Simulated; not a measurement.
## Optical spectrum of CdF2 (model structure), level by level

How far do the settings move the optical read-outs of CdF2 (model structure)? The cell was made here by substitution or stacking, whether or not such a phase is known.

Calculated with an electronic-structure code; DFT, PBE, plane-wave PAW, default files, scalar-relativistic, independent-particle optical response without local fields.

Most raw output is cut from this account.

In doubt: masses and optical values from hybrid runs of this build are listed as unsure, which bears on optical spectra.

**1. The structure**

The cell holds 3 atoms: 1 Cd and 2 F. Cell: a = 3.128 Å, b = 3.128 Å, c = 28.211 Å, α = 90.0°, β = 90.0°, γ = 90.0°. All Cl replaced by F in a single layer of CdCl2. Vacuum lies along c. The height across the vacuum is the one that the program set for its solve, not the one typed.

**2. Relaxation**

The structure was built or cut out here, so it is relaxed before any spectrum is computed.

This step: DFT, PBE, plane-wave PAW, default files, scalar-relativistic, relaxation.

input.yaml reads:

```yaml
crystal:
  lattice:
    - [3.12810118, 0.0, 0.0]
    - [0.0, 3.12810118, 0.0]
    - [0.0, 0.0, 18.87485745]
  atoms:
    - { symbol: Cd, position: [0.0, 0.0, 0.5] }
    - { symbol: F, position: [0.5, 0.0, 0.44157016] }
    - { symbol: F, position: [0.0, 0.5, 0.55842984] }
  periodic: [true, true, false]
kpoints:
  mp_grid: { grid: [9, 9, 1] }
scf:
  occupations: { method: fermi_dirac, width: 0.05 }
hamiltonian:
  xc: pbe
  pseudopotentials: { kind: paw }
output:
  forces: true
  stress: true
relax:
  f_tol: 0.02
  max_steps: 50
  cell: {}
```

On the command line:

```
$ dft run input.yaml --threads 4 --pin off --max-ram 8192MiB --backend cpu --events-out ev --progress --plain --runs-dir out
```

Run time: 14 s. Hardware: 4 threads of AMD EPYC 9R45, shared host; peak memory 0.69 GiB.

With the open boundary the program solves in a cell lengthened to 28.2 Å along the normal; volumes below are of that cell.

Relaxation path:

```
step  energy less that of the first step (eV)  largest force component (eV/Å)  volume (Å³)
   1                                   0.0000                          4.5251       276.05
   2                                  -1.4025                          1.2588       303.74
   3                                  -1.6328                          0.3305       326.26
   4                                  -1.6521                          0.0769       342.02
   5                                  -1.6552                          0.0498       339.05
   6                                  -1.6558                          0.0003       338.60
  7*                                  -1.8127                          0.0072       338.60
   8                                  -1.8885                          0.0032       359.57
   9                                  -1.9146                          0.0603       390.91
  10                                  -1.9148                          0.0193       391.34
  11                                  -1.9147                          0.0002       391.48
 12*                                  -1.9859                          0.0001       391.48
  13                                  -1.9941                          0.0240       413.55
  14                                  -1.9921                          0.0003       417.22
 15*                                  -2.0089                          0.0003       417.22
  16                                  -2.0079                          0.0014       420.74
 17*                                  -2.0093                          0.0014       420.74
```

Relaxation steps marked * repeat the geometry before them on a plane-wave basis chosen anew for their cell, so energy and pressure can jump there.

The run keeps the 8 symmetry operations that it works with, so distortions that break them were not tested.

```
cell as run  before  after   change
      a (Å)   3.128  3.862  +23.5 %
      b (Å)   3.128  3.862  +23.5 %
```

The atoms that moved most (Å, along periodic axes as changes of fractional coordinates times the final cell, across vacuum about the mean position):

```
atom     dx     dy      dz  length
  F3  0.000  0.000  -0.166   0.166
  F2  0.000  0.000   0.166   0.166
```

The relaxed structure:

```cif
data_structure
_symmetry_space_group_name_H-M 'P 1'
_symmetry_Int_Tables_number 1
_cell_length_a 3.8619
_cell_length_b 3.8619
_cell_length_c 28.2114
_cell_angle_alpha 90.000
_cell_angle_beta 90.000
_cell_angle_gamma 90.000
_cell_volume 420.74
loop_
_atom_site_label
_atom_site_type_symbol
_atom_site_fract_x
_atom_site_fract_y
_atom_site_fract_z
_atom_site_occupancy
Cd1 Cd 0.00000 0.00000 0.33453 1
F2 F 0.50000 0.00000 0.30133 1
F3 F 0.00000 0.50000 0.36772 1
```

The relaxation ends with a largest force component of 0.0014 eV/Å.

**3. Spectrum**

With the density converged, the vertical transitions are summed over the zone.

This step: DFT, PBE, plane-wave PAW, default files, scalar-relativistic, independent-particle optical response without local fields.

input.yaml reads:

```yaml
crystal:
  lattice:
    - [3.8618591873, 0.0, 0.0]
    - [0.0, 3.8618591873, 0.0]
    - [0.0, 0.0, 16.87]
  atoms:
    - { symbol: Cd, position: [0.0, 0.0, 0.5] }
    - { symbol: F, position: [0.5, 0.0, 0.4444906017] }
    - { symbol: F, position: [0.0, 0.5, 0.5555093983] }
kpoints:
  mp_grid: { grid: [7, 7, 1] }
scf:
  occupations: { method: fixed }
hamiltonian:
  xc: pbe
  pseudopotentials: { kind: paw }
output:
  optics:
    e_range: [0, 15]
    de: 0.05
    sigma: 0.1
    nscf_kmesh: { grid: [12, 12, 1] }
    bands: { spectra_wanted_up_to: 15 }
```

Elapsed: 9.6 s, on 4 threads; peak memory 1 GiB; 36 s of CPU time.

This step gave:

| Quantity | Value |
| --- | --- |
| static polarisability along x | 0.4666 Å |
| onset (0.5 % absorbance, or the direct gap if higher) | 4.013 eV |
| strongest absorbance peak | 13.89 eV |
| peak absorbance | 4.369 % |
| least direct gap on the mesh | 3.952 eV |
| bands summed | 49 |
| spectra valid up to | 19.79 eV |
| program's estimate of the k-sum error in Im epsilon | 0.16 % |
| electrons in the f-sum | 6.606 |

The absorbance of the free sheet, E ∥ x or y has structure finer than the step of the table below, so its rows give means over 0.5 eV, whole bins alone (the curve runs from 0 to 15 eV). Peaks (eV: height): 6.75: 1.96, 9.90: 3.51, 13.90: 4.37.

Absorbance of the free sheet, E ∥ x or y against photon energy; means over each step:

```
photon energy (eV)  absorbance of the free sheet, E ∥ x or y (%)
               3.5                                        2.9e-5
               4.0                                         0.606
               4.5                                          1.29
               5.0                                          1.20
               5.5                                          1.31
               6.0                                          1.34
               6.5                                          1.57
               7.0                                          1.52
               7.5                                          1.26
               8.0                                         0.931
               8.5                                          1.62
               9.0                                          1.83
               9.5                                          2.72
              10.0                                          3.16
              10.5                                          2.88
              11.0                                          2.97
              11.5                                          2.36
              12.0                                          2.24
              12.5                                          2.66
              13.0                                          3.01
              13.5                                          3.17
              14.0                                          3.85
              14.5                                          2.69
```

**4. Hybrid HSE06**

With a share of exact exchange the empty bands move up; the electron-hole attraction is still left out at this level.

This step: DFT, HSE06, plane-wave PAW, default files, scalar-relativistic, independent-particle optical response without local fields.

input.yaml, as its differences from that of step 3:

```diff
@@ -10,7 +10,8 @@
 kpoints:
-  mp_grid: { grid: [7, 7, 1] }
+  mp_grid: { grid: [4, 4, 1] }
 scf:
   occupations: { method: fixed }
+  n_extra_bands: 16
 hamiltonian:
-  xc: pbe
+  xc: hse06
   pseudopotentials: { kind: paw }
@@ -20,4 +21,4 @@
     de: 0.05
-    sigma: 0.1
-    nscf_kmesh: { grid: [12, 12, 1] }
-    bands: { spectra_wanted_up_to: 15 }
+    sigma: 0.15
+    nscf_kmesh: { grid: [6, 6, 1] }
+    bands: scf
```

Run time: 81 s. Hardware: 4 threads; peak memory 2.2 GiB.

Read-outs, printed or worked out from the files:

```
static polarisability along x : 0.2185 Å
least direct gap on the mesh  : 5.987 eV
bands summed                  : 33
spectra valid up to           : 14.07 eV
electrons in the f-sum        : 4.852
```

The sum runs over mesh points 0.27 Å⁻¹ apart with no interpolation, so peaks are partly noise of the mesh and static values carry its error.

The runs together. Table of absorbance of the free sheet by photon energy; read off at these points:

```
photon energy (eV)  base run (%)  hybrid HSE06 (%)
              3.50             0                 0
              4.00         0.411                 0
              4.50          1.29                 0
              5.00          1.15                 0
              5.50          1.30                 0
              6.00          1.35             0.594
              6.50          1.52              1.86
              6.75          1.96              1.59
              7.00          1.36             0.653
              7.50          1.24             0.692
              8.00         0.849             0.937
              8.50          1.64             0.560
              9.00          1.75              1.45
              9.50          2.70              1.61
              9.90          3.51              1.09
             10.00          3.25              1.38
             10.50          2.88             0.865
             10.85          3.27              2.14
             11.00          2.99              1.55
             11.50          2.36              2.07
             12.00          2.19              2.91
             12.50          2.62              4.08
             12.75          3.13              1.92
             13.00          3.06              3.91
             13.50          3.08              2.54
             13.90          4.37              2.07
             14.00          3.83              1.70
             14.50          2.42                 -
             15.00          2.44                 -
```

The static polarisability goes from 0.467 to 0.219 Å and the least direct gap goes from 3.95 to 5.99 eV, at 8.5 times the base run's time. The lines are 0.15 eV wide here and 0.1 eV there, which moves peaks by itself. Part of this change is the error of a sum at mesh points without interpolation, not the method.

**5. Uniaxial strain, x +4.0 %**

Deforming the cell changes overlaps and with them gaps and oscillator strengths.

This step: DFT, PBE, plane-wave PAW, default files, scalar-relativistic, independent-particle optical response without local fields.

input.yaml reads:

```yaml
crystal:
  lattice:
    - [4.0163335548, 0.0, 0.0]
    - [0.0, 3.8618591873, 0.0]
    - [0.0, 0.0, 16.87]
  atoms:
    - { symbol: Cd, position: [0.0, 0.0, 0.5] }
    - { symbol: F, position: [0.5, 0.0, 0.4444906017] }
    - { symbol: F, position: [0.0, 0.5, 0.5555093983] }
kpoints:
  mp_grid: { grid: [7, 7, 1] }
scf:
  occupations: { method: fixed }
hamiltonian:
  xc: pbe
  pseudopotentials: { kind: paw }
output:
  optics:
    e_range: [0, 15]
    de: 0.05
    sigma: 0.1
    nscf_kmesh: { grid: [12, 12, 1] }
    bands: { spectra_wanted_up_to: 15 }
```

Run time: 14 s. Hardware: 4 threads; peak memory 1.2 GiB; 53 s of CPU time.

Numbers from this step:

- static polarisability along x: 0.4817 Å
- onset (0.5 % absorbance, or the direct gap if higher): 3.956 eV
- strongest absorbance peak: 13.13 eV
- peak absorbance: 3.559 %
- least direct gap on the mesh: 3.811 eV
- bands summed: 50
- spectra valid up to: 20.37 eV
- program's estimate of the k-sum error in Im epsilon: 0.11 %
- electrons in the f-sum: 6.633

The atoms keep their fractional positions in the strained cell; they aren't relaxed.

The static polarisability goes from 0.467 to 0.482 Å, the least direct gap goes from 3.95 to 3.81 eV, the onset goes from 4.01 to 3.96 eV and the strongest peak, at 13.9 eV before, now lies at 13.1 eV (another peak of like height takes the lead), at 1.5 times the base run's time.

**6. Runs side by side**

Times are for 4 threads of AMD EPYC 9R45, shared host. The series side by side:

```
no.                             run  static polarisability along x (Å)  least direct gap on the mesh (eV)   time  memory (GiB)
  1                        spectrum                             0.4666                              3.952  9.6 s           1.0
  2  hybrid HSE06 (k not converged)                             0.2185                              5.987   81 s           2.2
  3       uniaxial strain, x +4.0 %                             0.4817                              3.811   14 s           1.2
```

**7. What came out**

* static polarisability along x: 0.467 Å
* onset (0.5 % absorbance, or the direct gap if higher): 4.01 eV
* strongest absorbance peak: 13.9 eV
* peak absorbance: 4.37 %

What this shows: The static polarisability moves most in “hybrid HSE06” (-53 %, partly through the sum over k) and “uniaxial strain, x +4.0 %” (+3 %). In the base run the highest peak of the absorbance is 4.4 % of normally incident light, at 13.89 eV (E ∥ x, up to 15 eV). Across the runs of step 6 the static polarisability along x runs from 0.219 Å (hybrid HSE06 (k not converged)) to 0.482 Å (uniaxial strain, x +4.0 %), while the wall time spans a factor of 8.5. Excitons and phonon-assisted transitions are missing, and so are local fields; PBE gaps are as a rule too small, which pulls the onset down and the polarisability up. In the base run ε includes the program's bounded estimate of what the bands above those summed add. In the base run the cell is 16.9 Å high, and the in-plane polarisability is (ε − 1) times that height over 4π; a run in another cell uses its own height.

[Logs are printed without paths, hosts, clocks, repeated set-up lines and the standing remarks that a program may print on its own settings, such as how far it seeks lower states.]

[Hosts, paths, dates, database ids (printed as entryN), source tags and the programs' standing remarks are cut or masked in the printed files.]
